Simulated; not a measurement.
# BN (P6_3/mmc): phonons and vibrational spectra

Wanted: phonon frequencies of BN (P6_3/mmc) and what follows from them.

Method: DFT PBEsol, scalar-relativistic, plane waves, PAW.

Experimental background.

“Anisotropic thermo-mechanical response of layered hexagonal boron nitride and black phosphorus: application as a simultaneous pressure and temperature sensor” (2023, arxiv:2307.07533) reports for BN, hexagonal layered, AA' stacking, by synchrotron powder XRD, Le Bail (commercial high-purity powder, 300 K): lattice constant a (a at 300 K) 2.5069 ± 0.0002 Å [300 K value from polynomial fit to temperature-dependent data]; lattice constant c (c at 300 K) 6.6706 ± 0.0007 Å [300 K value from linear fit to temperature-dependent data].

“Low frequency Raman spectroscopy of few-atomic-layer thick hBN crystals” (2017, arxiv:1705.01298) reports for BN, hexagonal (hBN), by micro-Raman, 514.5 nm (HPHT-grown single crystal, 300 K): Raman mode (E2g low-frequency interlayer shear mode) 52.5 cm⁻¹; Raman mode (E2g high-frequency in-plane mode) 1366 cm⁻¹.

The database entry behind the starting cell differs from later determinations by our own check (about 0.3 % short, minor phase), so it need not match the best structure at ambient conditions.

**1. Starting point**

The structure is hexagonal, space group P6_3/mmc (No. 194). Conventional cell: a = 2.498 Å, b = 2.498 Å, c = 6.636 Å, α = 90.00°, β = 90.00°, γ = 120.00°. Nearest to B lie 3 N at 1.44 Å. Nearest to N lie 3 B at 1.44 Å. Farther neighbours and most contacts between anions are not listed.

**2. Relaxation**

Harmonic phonons are second derivatives at a point where the forces vanish, and they are wanted at zero stress, so atoms and cell are relaxed first.

Contents of input.yaml:

```yaml
crystal:
  lattice:
    - [2.49824, 0.0, 0.0]
    - [-1.24912, 2.1635393048, 0.0]
    - [0.0, 0.0, 6.6357]
  atoms:
    - { symbol: B, position: [0.3333333333, 0.6666666667, 0.25] }
    - { symbol: B, position: [0.6666666667, 0.3333333333, 0.75] }
    - { symbol: "N", position: [0.3333333333, 0.6666666667, 0.75] }
    - { symbol: "N", position: [0.6666666667, 0.3333333333, 0.25] }
kpoints:
  mp_grid: { grid: [9, 9, 4] }
hamiltonian:
  xc: pbesol
scf:
  occupations: { method: gaussian, width: 0.02 }
output:
  forces: true
  stress: true
  eigenvalues: true
relax:
  adjacent_minimum: "off"
  f_tol: 0.005
  max_steps: 80
  cell: { stress_tol: 0.05 }
```

Started as:

```sh
> dft run input.yaml --threads 4 --pin off --max-ram 7168MiB --backend cpu --events-out ev --progress --plain --runs-dir out
```

Numbers of over 12 decimals in the logs are rounded to 6 here.

What it wrote:

```text
Engine: dft, aarch64-unknown-linux-gnu
Pseudopotentials: kind: paw
Pseudopotential: B, paw, valence charge 3, recommended cutoff 420 eV (normal), B.paw
Pseudopotential: N, paw, valence charge 5, recommended cutoff 420 eV (normal), N.paw
Functional definition: PBEsol
  exchange = pbesol_x
  correlation = pbesol_c
Crystal: 4 atoms, lattice volume = 35.866 Å³
Basis set: ecut = 420 eV, 689 PW (Γ), exchange–correlation on 36×36×90 points (8 copies of the dense FFT grid, shifted against one another)
Bands: 12, of which v1, the nominal top of the filled ones, is band 8 counted from 1 (7 counted from 0)
Symmetry: 24 space group operations
Space group: P63/mmc (ITA 194), of the structure as read, at distance tolerance 3.3e-5 Å
k-points: 36 of 324
Non-local potential: B, projectors of the file, l = 0: 2, l = 1: 2, l = 2: 1
Non-local potential: N, projectors of the file, l = 0: 2, l = 1: 2, l = 2: 1
PAW form: soft (Blöchl's): semilocal exchange-correlation on the pseudo side does not see the compensation charge
PAW frozen core: B, regenerated for the run's functional, and the local potential with it (the file was generated under x = pbe(κ = 0.804, μ = 0.219515), c = pbe(β = 0.066725))
PAW frozen core: N, regenerated for the run's functional, and the local potential with it (the file was generated under x = pbe(κ = 0.804, μ = 0.219515), c = pbe(β = 0.066725))
PAW one-centre angular grid: B, 110 points (default); XC on 64 Gauss nodes
PAW one-centre angular grid: N, 110 points (default); XC on 64 Gauss nodes
Initial density: superposition of atomic densities (neutral atoms: chi_scale 0, normalization atom), corrected by the library's trained network
Initial wavefunctions: pseudopotential atomic-orbital guess
Functional: x = pbesol(κ = 0.804, μ = 0.123457), c = pbesol(β = 0.046)
SCF iter   1: F=—  HF=-1067.558171 eV  |F-HF|=—  |Δ(HF+E_count)|=         —  Δρ=8.57e-3  dr2=2.39e-2  ethr=1.77e-3  ⟨swp⟩=6.3  Hψ=2695  notcnv=0
preconditioner: auto → none  [insulator: Δε(μ)=4.217 eV  Ē_g=15.728 eV  σ=0.020 eV  W_gap=1.00  n_scr=4 (ndim 8)  ℏωp=24.8 eV  f_vac=0.022  D(μ)=0.00/eV (n_scr^D=0)  ε∞_Penn≈3.5]
SCF iter   2: F=—  HF=-1067.552343 eV  |F-HF|=—  |Δ(HF+E_count)|=   5.83e-3  Δρ=3.01e-3  dr2=2.25e-3  ethr=1.49e-4  ⟨swp⟩=2.5  Hψ=1096  notcnv=0
SCF iter   3: F=—  HF=-1067.551819 eV  |F-HF|=—  |Δ(HF+E_count)|=   5.24e-4  Δρ=8.26e-4  dr2=1.56e-4  ethr=1.41e-5  ⟨swp⟩=2.0  Hψ=793  notcnv=0
SCF iter   4: F=—  HF=-1067.551904 eV  |F-HF|=—  |Δ(HF+E_count)|=   8.51e-5  Δρ=1.36e-4  dr2=3.03e-6  ethr=9.78e-7  ⟨swp⟩=2.8  Hψ=744  notcnv=0
SCF iter   5: F=—  HF=-1067.551910 eV  |F-HF|=—  |Δ(HF+E_count)|=   6.10e-6  Δρ=1.67e-5  dr2=5.26e-8  ethr=1.90e-8  ⟨swp⟩=2.1  Hψ=658  notcnv=0
SCF iter   6: F=-1067.551911 eV  HF=-1067.551911 eV  |F-HF|=1.32e-9  |Δ(HF+E_count)|=   5.45e-8  Δρ=1.35e-6  dr2=3.40e-10  ethr=3.29e-10  ⟨swp⟩=2.4  Hψ=1613  notcnv=0
SCF 1 converged in 6 iterations: F = -1067.551911 eV  dr2 = 3.40e-10
  greatest PAW one-centre occupation: 0.796 electrons in one spin orbital (limit 2), on the N atom at site 3 (counted from 0), in its partial waves of l = 0
relax step   1: F+E_penalty+E_count = -1067.55191055 eV  Δ(F+E_penalty+E_count) = +0.000e0 eV  max|allowed force component| = 1.019e-15 eV/Å  Δτ_max = 0.0000 Å  P = +2.154 GPa  Ω = 35.866 Å³  (6 SCF iters, dr2 threshold 1.00e-7 eV, accepted)
Crystal: 4 atoms, lattice volume = 36.676 Å³
Basis set: ecut = 420 eV, 713 PW (Γ), exchange–correlation on 36×36×90 points (8 copies of the dense FFT grid, shifted against one another)
Initial density: handed on by an earlier stage of this run
Initial wavefunctions: those handed on with the density
iter 1 solved again at ethr=3.05e-5 eV; its pass at ethr=3.10e-3 eV (dr2=4.87e-3 eV) is discarded
SCF iter   1: F=—  HF=-1067.553660 eV  |F-HF|=—  |Δ(HF+E_count)|=         —  Δρ=3.08e-3  dr2=4.90e-3  ethr=3.05e-5  ⟨swp⟩=1.5  Hψ=3317  notcnv=0
preconditioner: auto → none  [insulator: Δε(μ)=4.311 eV  Ē_g=15.684 eV  σ=0.020 eV  W_gap=1.00  n_scr=4 (ndim 8)  ℏωp=24.5 eV  f_vac=0.030  D(μ)=0.00/eV (n_scr^D=0)  ε∞_Penn≈3.4]
SCF iter   2: F=—  HF=-1067.552503 eV  |F-HF|=—  |Δ(HF+E_count)|=   1.16e-3  Δρ=1.51e-3  dr2=5.89e-4  ethr=3.05e-5  ⟨swp⟩=2.2  Hψ=812  notcnv=0
SCF iter   3: F=—  HF=-1067.552444 eV  |F-HF|=—  |Δ(HF+E_count)|=   5.93e-5  Δρ=4.68e-4  dr2=8.75e-5  ethr=3.68e-6  ⟨swp⟩=2.2  Hψ=696  notcnv=0
SCF iter   4: F=—  HF=-1067.552458 eV  |F-HF|=—  |Δ(HF+E_count)|=   1.48e-5  Δρ=1.28e-4  dr2=2.91e-6  ethr=5.47e-7  ⟨swp⟩=2.9  Hψ=740  notcnv=0
SCF iter   5: F=-1067.552461 eV  HF=-1067.552461 eV  |F-HF|=3.23e-8  |Δ(HF+E_count)|=   2.86e-6  Δρ=1.36e-5  dr2=5.38e-8  ethr=2.50e-9  ⟨swp⟩=6.4  Hψ=2220  notcnv=0
SCF 2 converged in 5 iterations: F = -1067.552461 eV  dr2 = 5.38e-8
  greatest PAW one-centre occupation: 0.795 electrons in one spin orbital (limit 2), on the N atom at site 3 (counted from 0), in its partial waves of l = 0
relax step   2: F+E_penalty+E_count = -1067.55246114 eV  Δ(F+E_penalty+E_count) = -5.506e-4 eV  max|allowed force component| = 3.001e-16 eV/Å  Δτ_max = 0.0000 Å  P = +0.651 GPa  Ω = 36.676 Å³  energy of the carried Pulay correction = -3.297e-3 eV  (5 SCF iters, dr2 threshold 4.00e-7 eV, accepted)
Crystal: 4 atoms, lattice volume = 36.979 Å³
iter 1 solved again at ethr=5.39e-6 eV; its pass at ethr=3.10e-3 eV (dr2=8.63e-4 eV) is discarded
SCF iter   1: F=—  HF=-1067.551785 eV  |F-HF|=—  |Δ(HF+E_count)|=         —  Δρ=1.16e-3  dr2=6.99e-4  ethr=5.39e-6  ⟨swp⟩=2.0  Hψ=3172  notcnv=0
preconditioner: auto → none  [insulator: Δε(μ)=4.329 eV  Ē_g=15.669 eV  σ=0.020 eV  W_gap=1.00  n_scr=4 (ndim 8)  ℏωp=24.4 eV  f_vac=0.027  D(μ)=0.00/eV (n_scr^D=0)  ε∞_Penn≈3.4]
SCF iter   2: F=—  HF=-1067.551605 eV  |F-HF|=—  |Δ(HF+E_count)|=   1.80e-4  Δρ=5.57e-4  dr2=8.12e-5  ethr=4.37e-6  ⟨swp⟩=2.0  Hψ=674  notcnv=0
SCF iter   3: F=—  HF=-1067.551590 eV  |F-HF|=—  |Δ(HF+E_count)|=   1.53e-5  Δρ=1.70e-4  dr2=1.19e-5  ethr=5.08e-7  ⟨swp⟩=2.2  Hψ=686  notcnv=0
SCF iter   4: F=-1067.551592 eV  HF=-1067.551591 eV  |F-HF|=3.38e-7  |Δ(HF+E_count)|=   1.50e-6  Δρ=4.65e-5  dr2=3.81e-7  ethr=2.50e-9  ⟨swp⟩=3.7  Hψ=2160  notcnv=0
SCF 3 converged in 4 iterations: F = -1067.551592 eV  dr2 = 3.81e-7
relax step   3: F+E_penalty+E_count = -1067.55159182 eV  Δ(F+E_penalty+E_count) = +8.693e-4 eV  max|allowed force component| = 2.995e-16 eV/Å  Δτ_max = 0.0000 Å  P = +0.019 GPa  Ω = 36.979 Å³  energy of the carried Pulay correction = -4.505e-3 eV  (4 SCF iters, dr2 threshold 4.00e-7 eV, accepted)
[... from here on, the SCF cycles and remarks between the steps are left out ...]
relax step   4: F+E_penalty+E_count = -1067.55727406 eV  Δ(F+E_penalty+E_count) = -5.682e-3 eV  max|allowed force component| = 2.972e-16 eV/Å  Δτ_max = 0.0000 Å  P = +0.255 GPa  Ω = 36.979 Å³  stress off target by 4.18e-1 GPa  SCF on the basis re-selected at this cell (its energy is not comparable with the rows above)  (5 SCF iters)
relax step   5: F+E_penalty+E_count = -1067.55619680 eV  Δ(F+E_penalty+E_count) = +1.077e-3 eV  max|allowed force component| = 9.448e-16 eV/Å  Δτ_max = 0.0000 Å  P = +0.000 GPa  Ω = 37.402 Å³  energy of the carried Pulay correction = -1.803e-3 eV  (5 SCF iters, dr2 threshold 4.00e-7 eV, accepted)
relax step   6: F+E_penalty+E_count = -1067.55530404 eV  Δ(F+E_penalty+E_count) = +8.928e-4 eV  max|allowed force component| = 1.389e-15 eV/Å  Δτ_max = 0.0000 Å  P = -0.019 GPa  Ω = 37.627 Å³  energy of the carried Pulay correction = -2.808e-3 eV  (5 SCF iters, dr2 threshold 5.67e-8 eV, accepted)
relax step   7: F+E_penalty+E_count = -1067.55847028 eV  Δ(F+E_penalty+E_count) = -3.166e-3 eV  max|allowed force component| = 1.188e-15 eV/Å  Δτ_max = 0.0000 Å  P = +0.041 GPa  Ω = 37.627 Å³  stress off target by 1.81e-1 GPa  SCF on the basis re-selected at this cell (its energy is not comparable with the rows above)  (5 SCF iters)
relax step   8: F+E_penalty+E_count = -1067.55757916 eV  Δ(F+E_penalty+E_count) = +8.911e-4 eV  max|allowed force component| = 5.725e-16 eV/Å  Δτ_max = 0.0000 Å  P = +0.021 GPa  Ω = 37.881 Å³  energy of the carried Pulay correction = -1.074e-3 eV  (5 SCF iters, dr2 threshold 8.16e-8 eV, accepted)
relax step   9: F+E_penalty+E_count = -1067.55719499 eV  Δ(F+E_penalty+E_count) = +3.842e-4 eV  max|allowed force component| = 5.031e-16 eV/Å  Δτ_max = 0.0000 Å  P = +0.002 GPa  Ω = 37.973 Å³  energy of the carried Pulay correction = -1.472e-3 eV  (6 SCF iters, accepted)
relax step  10: F+E_penalty+E_count = -1067.55872117 eV  Δ(F+E_penalty+E_count) = -1.526e-3 eV  max|allowed force component| = 4.452e-16 eV/Å  Δτ_max = 0.0000 Å  P = +0.018 GPa  Ω = 37.973 Å³  stress off target by 7.11e-2 GPa  SCF on the basis re-selected at this cell (its energy is not comparable with the rows above)  (5 SCF iters)
relax step  11: F+E_penalty+E_count = -1067.55817891 eV  Δ(F+E_penalty+E_count) = +5.423e-4 eV  max|allowed force component| = 6.661e-16 eV/Å  Δτ_max = 0.0000 Å  P = +0.000 GPa  Ω = 38.112 Å³  energy of the carried Pulay correction = -5.758e-4 eV  (5 SCF iters, dr2 threshold 1.26e-8 eV, accepted)
iter 1 solved again at ethr=1.28e-7 eV; its pass at ethr=3.10e-3 eV (dr2=2.05e-5 eV) is discarded
SCF iter   1: F=—  HF=-1067.558801 eV  |F-HF|=—  |Δ(HF+E_count)|=         —  Δρ=3.49e-5  dr2=5.67e-8  ethr=1.28e-7  ⟨swp⟩=3.1  Hψ=3855  notcnv=0
preconditioner: auto → none  [insulator: Δε(μ)=4.378 eV  Ē_g=15.620 eV  σ=0.020 eV  W_gap=1.00  n_scr=4 (ndim 8)  ℏωp=24.1 eV  f_vac=0.041  D(μ)=0.00/eV (n_scr^D=0)  ε∞_Penn≈3.4]
SCF iter   2: F=—  HF=-1067.558825 eV  |F-HF|=—  |Δ(HF+E_count)|=   2.37e-5  Δρ=1.67e-5  dr2=1.19e-8  ethr=3.55e-10  ⟨swp⟩=2.0  Hψ=720  notcnv=0
SCF iter   3: F=—  HF=-1067.558825 eV  |F-HF|=—  |Δ(HF+E_count)|=   2.27e-7  Δρ=4.85e-6  dr2=2.79e-9  ethr=7.46e-11  ⟨swp⟩=2.1  Hψ=667  notcnv=0
SCF iter   4: F=-1067.558825 eV  HF=-1067.558825 eV  |F-HF|=1.31e-10  |Δ(HF+E_count)|=   1.33e-8  Δρ=6.06e-7  dr2=3.92e-11  ethr=1.00e-12  ⟨swp⟩=3.4  Hψ=1916  notcnv=0
SCF 12 converged in 4 iterations: F = -1067.558825 eV  dr2 = 3.92e-11
relax step  12: F+E_penalty+E_count = -1067.55882478 eV  Δ(F+E_penalty+E_count) = -6.459e-4 eV  max|allowed force component| = 7.957e-16 eV/Å  Δτ_max = 0.0000 Å  P = +0.007 GPa  Ω = 38.112 Å³  stress off target by 3.36e-2 GPa  SCF on the basis re-selected at this cell (its energy is not comparable with the rows above)  (4 SCF iters)
basis re-selected at this cell: Δ(F+E_penalty+E_count) = -6.459e-4 eV, ΔP = +0.007 GPa vs the last step (what re-selecting the basis moved, of the pressure what is left beyond the Pulay correction that the steps carried, after the strain that the cell walked since its last selection, with what the two solves' SCF thresholds leave and, on support functions, any second-order correction that the steps lacked; it is no m [...]
SCF converged after 4 iterations
Free energy (F): -1067.558825 eV
Harris-Foulkes:  -1067.558825 eV  (|F-HF|=1.31e-10)
Internal energy: -1067.558825 eV  (E = F + TS)
E sigma→0 (E₀):  -1067.558825 eV
Fermi energy:    6.285023 eV
--- Per-component energies (eV) ---
  E_band       = -48.259517
  E_kinetic    = 365.377434
  E_local      = -748.488629  (includes V_loc(G=0)·N_el)
  E_nonlocal   = 115.978579
  E_hartree    = 246.009691
  E_xc         = -182.343630
  E_vxc        = -227.207453  (∫ρ·V_xc dr)
  E_paw        = -397.849207  (= ΣΔE_a)
  E_vpaw       = -45.939119  (= ΣTr[D̂ρ^β])
  E_aug_tail   = 0.000196  (compensation charges beyond the density's cutoff)
  E_ewald      = -466.328878
  E_core_change = 0.085620  (= ΣΔE_core)
  E_smearing   = -0.000000  (= −TS)
  E_closure    = 0.000000  (closes the sum)
  Σ components = -1067.558825   (vs F -1067.558825, Δ=0.00e0)
--- Forces (eV/Å), atoms counted from 1 ---
  atom   1  B      0.00000000     0.00000000     0.00000000
  atom   2  B     -0.00000000    -0.00000000    -0.00000000
  atom   3  N      0.00000000     0.00000000     0.00000000
  atom   4  N     -0.00000000    -0.00000000    -0.00000000
  max |Σ_I F_I| component: 2.96e-16 eV/Å
--- Stress (GPa, compression-positive) ---
       -0.005674       0.000000      -0.000000
        0.000000      -0.005674       0.000000
       -0.000000       0.000000       0.033580
  P = ⅓ Tr σ = 0.0074 GPa (0.074 kbar)
--- Band table (eV; the first three rows and the last of 36) ---
  k-point 0: bands = [... 4 lower, 2.7874, 2.7874, 2.8079, 2.8079, 8.8656, 13.6142, 15.6350, 15.6350]
  k-point 1: bands = [... 4 lower, 2.7908, 2.7908, 2.8056, 2.8056, 9.4680, 12.6840, 15.6466, 15.6466]
  k-point 2: bands = [... 4 lower, 2.7982, 2.7982, 2.7982, 2.7982, 10.9607, 10.9607, 15.6746, 15.6746]
  k-point 35: bands = [... 4 lower, -3.0319, -3.0319, 4.0961, 4.0961, 8.6980, 8.6980, 15.9007, 15.9007]
--- Relaxed structure (8 steps of the walk, 8 accepted, 4 SCFs on fresh bases) ---
  F+E_penalty+E_count = -1067.55882478 eV   max|allowed force component| = 7.957e-16 eV/Å   (the final SCF, on the basis selected at the relaxed cell)
  cell:  # Å, volume = 38.1117 Å³
    - [2.504362, 0, 0]
    - [-1.252181, 2.168841, 2.396769942955106e-18]
    - [0, 7.351031837214332e-18, 7.016713]
  atoms:
    - { symbol: B, position: [0.333333, 0.666667, 0.25] }
    - { symbol: B, position: [0.666667, 0.333333, 0.75] }
    - { symbol: N, position: [0.333333, 0.666667, 0.75] }
    - { symbol: N, position: [0.666667, 0.333333, 0.25] }
```

Wall time 9.2 s (4 threads of Arm Neoverse N1, shared host); peak memory 0.3 GiB.

Step by step:

```
step  energy less that of the first step (eV)  largest force component (eV/Å)  pressure (GPa)  volume (Å³)
   1                                   0.0000                          0.0000            2.15        35.87
   2                                  -0.0005                          0.0000            0.65        36.68
   3                                   0.0003                          0.0000            0.02        36.98
  4*                                  -0.0054                          0.0000            0.26        36.98
   5                                  -0.0043                          0.0000            0.00        37.40
   6                                  -0.0034                          0.0000           -0.02        37.63
  7*                                  -0.0066                          0.0000            0.04        37.63
   8                                  -0.0057                          0.0000            0.02        37.88
   9                                  -0.0053                          0.0000            0.00        37.97
 10*                                  -0.0068                          0.0000            0.02        37.97
  11                                  -0.0063                          0.0000            0.00        38.11
 12*                                  -0.0069                          0.0000            0.01        38.11
```

Relaxation steps marked * repeat the geometry before them on a plane-wave basis chosen anew for their cell, so energy and pressure can jump there.

The run keeps the 24 symmetry operations that it works with, so distortions that break them were not tested.

```
conventional cell, symmetrised  before  after  change
                         a (Å)   2.498  2.504  +0.2 %
                         b (Å)   2.498  2.504  +0.2 %
                         c (Å)   6.636  7.017  +5.7 %
              volume (Å³/atom)    8.97   9.53  +6.3 %
```

The relaxed structure:

```xyz
4
Lattice="2.5044 0.0000 0.0000 -1.2522 2.1688 0.0000 0.0000 0.0000 7.0167" Properties=species:S:1:pos:R:3 pbc="T T T"
B     0.0000    1.4459    1.7542
B     1.2522    0.7229    5.2625
N     0.0000    1.4459    5.2625
N     1.2522    0.7229    1.7542
```

This step gave:

| Item | Value |
| --- | --- |
| pressure | 0.007411 GPa |
| gap on the k-mesh | 4.378 eV |
| volume per atom | 9.528 Å³ |
| direct gap on mesh | 4.602 eV |

In this step the volume went from 8.97 to 9.53 Å³/atom.

**3. Relaxing to small forces for the phonons**

Phonons need a cell at rest on their own settings, so the relaxation is repeated with tight tolerances on forces and stress, using the mesh and the filling of the phonon run that follows.

Edit input.yaml of step 2 so:

```diff
@@ -2,5 +2,5 @@
   lattice:
-    - [2.49824, 0.0, 0.0]
-    - [-1.24912, 2.1635393048, 0.0]
-    - [0.0, 0.0, 6.6357]
+    - [2.5043616585, 0.0, 0.0]
+    - [-1.2521808292, 2.1688408165, 0.0]
+    - [0.0, 0.0, 7.0167132083]
   atoms:
@@ -15,3 +15,3 @@
 scf:
-  occupations: { method: gaussian, width: 0.02 }
+  occupations: { method: fixed }
 output:
@@ -22,4 +22,4 @@
   adjacent_minimum: "off"
-  f_tol: 0.005
-  max_steps: 80
-  cell: { stress_tol: 0.05 }
+  f_tol: 0.001
+  max_steps: 60
+  cell: { stress_tol: 0.01 }
```

What it wrote:

```text
[...]
Crystal: 4 atoms, lattice volume = 38.112 Å³
Basis set: ecut = 420 eV, 761 PW (Γ), exchange–correlation on 36×36×96 points (8 copies of the dense FFT grid, shifted against one another)
Bands: 12, of which v1, the nominal top of the filled ones, is band 8 counted from 1 (7 counted from 0)
Symmetry: 24 space group operations
[...]
k-points: 36 of 324
[...]
--- Relaxed structure (5 steps of the walk, 5 accepted, 3 SCFs on fresh bases) ---
[...]
cell:  # Å, volume = 38.2219 Å³
    - [2.504329, -2.8867135896813575e-11, 0.0]
    - [-1.252165, 2.168813, 0.0]
    - [0.0, 0.0, 7.037183]
  atoms:
    - { symbol: B, position: [0.333333, 0.666667, 0.250000] }
    - { symbol: B, position: [0.666667, 0.333333, 0.750000] }
    - { symbol: N, position: [0.333333, 0.666667, 0.750000] }
    - { symbol: N, position: [0.666667, 0.333333, 0.250000] }
[key lines of the parts left out:]
SCF converged after 5 iterations
Free energy (F): -1067.558777 eV
Fermi energy:    4.067731 eV
P = ⅓ Tr σ = 0.0045 GPa (0.045 kbar)
```

The job ended after 6.4 s (4 threads; peak memory 0.3 GiB; 16 s of CPU time).

The steps of the relaxation:

```
step  energy less that of the first step (eV)  largest force component (eV/Å)  pressure (GPa)  volume (Å³)
   1                                   0.0000                          0.0000            0.01        38.11
   2                                   0.0001                          0.0000            0.00        38.14
   3                                   0.0002                          0.0000            0.00        38.17
  4*                                   0.0000                          0.0000            0.01        38.17
   5                                   0.0002                          0.0000            0.00        38.20
  6*                                   0.0001                          0.0000            0.01        38.20
   7                                   0.0001                          0.0000            0.00        38.22
  8*                                   0.0000                          0.0000            0.00        38.22
```

Relaxation steps marked * repeat the geometry before them on a plane-wave basis chosen anew for their cell, so energy and pressure can jump there.

The run keeps the 24 symmetry operations that it works with, so distortions that break them were not tested.

```
conventional cell, symmetrised  before  after  change
                         a (Å)   2.504  2.504  -0.0 %
                         b (Å)   2.504  2.504  -0.0 %
                         c (Å)   7.017  7.037  +0.3 %
              volume (Å³/atom)    9.53   9.56  +0.3 %
```

The relaxed structure:

```xyz
4
Lattice="2.5043 0.0000 0.0000 -1.2522 2.1688 0.0000 0.0000 0.0000 7.0372" Properties=species:S:1:pos:R:3 pbc="T T T"
B     0.0000    1.4459    1.7593
B     1.2522    0.7229    5.2779
N     0.0000    1.4459    5.2779
N     1.2522    0.7229    1.7593
```

Numbers from this step:

```yaml
pressure: 0.004525 GPa
gap_on_the_k_mesh: 4.382 eV
volume_per_atom: 9.555 Å³
direct_gap_on_mesh: 4.603 eV
```

The forces vanish by symmetry and the pressure is 0.005 GPa, within the tolerances set. The cell now holds 9.56 Å³/atom.

[end of part 1 of 2]

[Logs are printed without paths, hosts, clocks, repeated set-up lines and the standing remarks that a program may print on its own settings, such as how far it seeks lower states.]

[Hosts, paths, dates, database ids (printed as entryN), source tags and the programs' standing remarks are cut or masked in the printed files.]
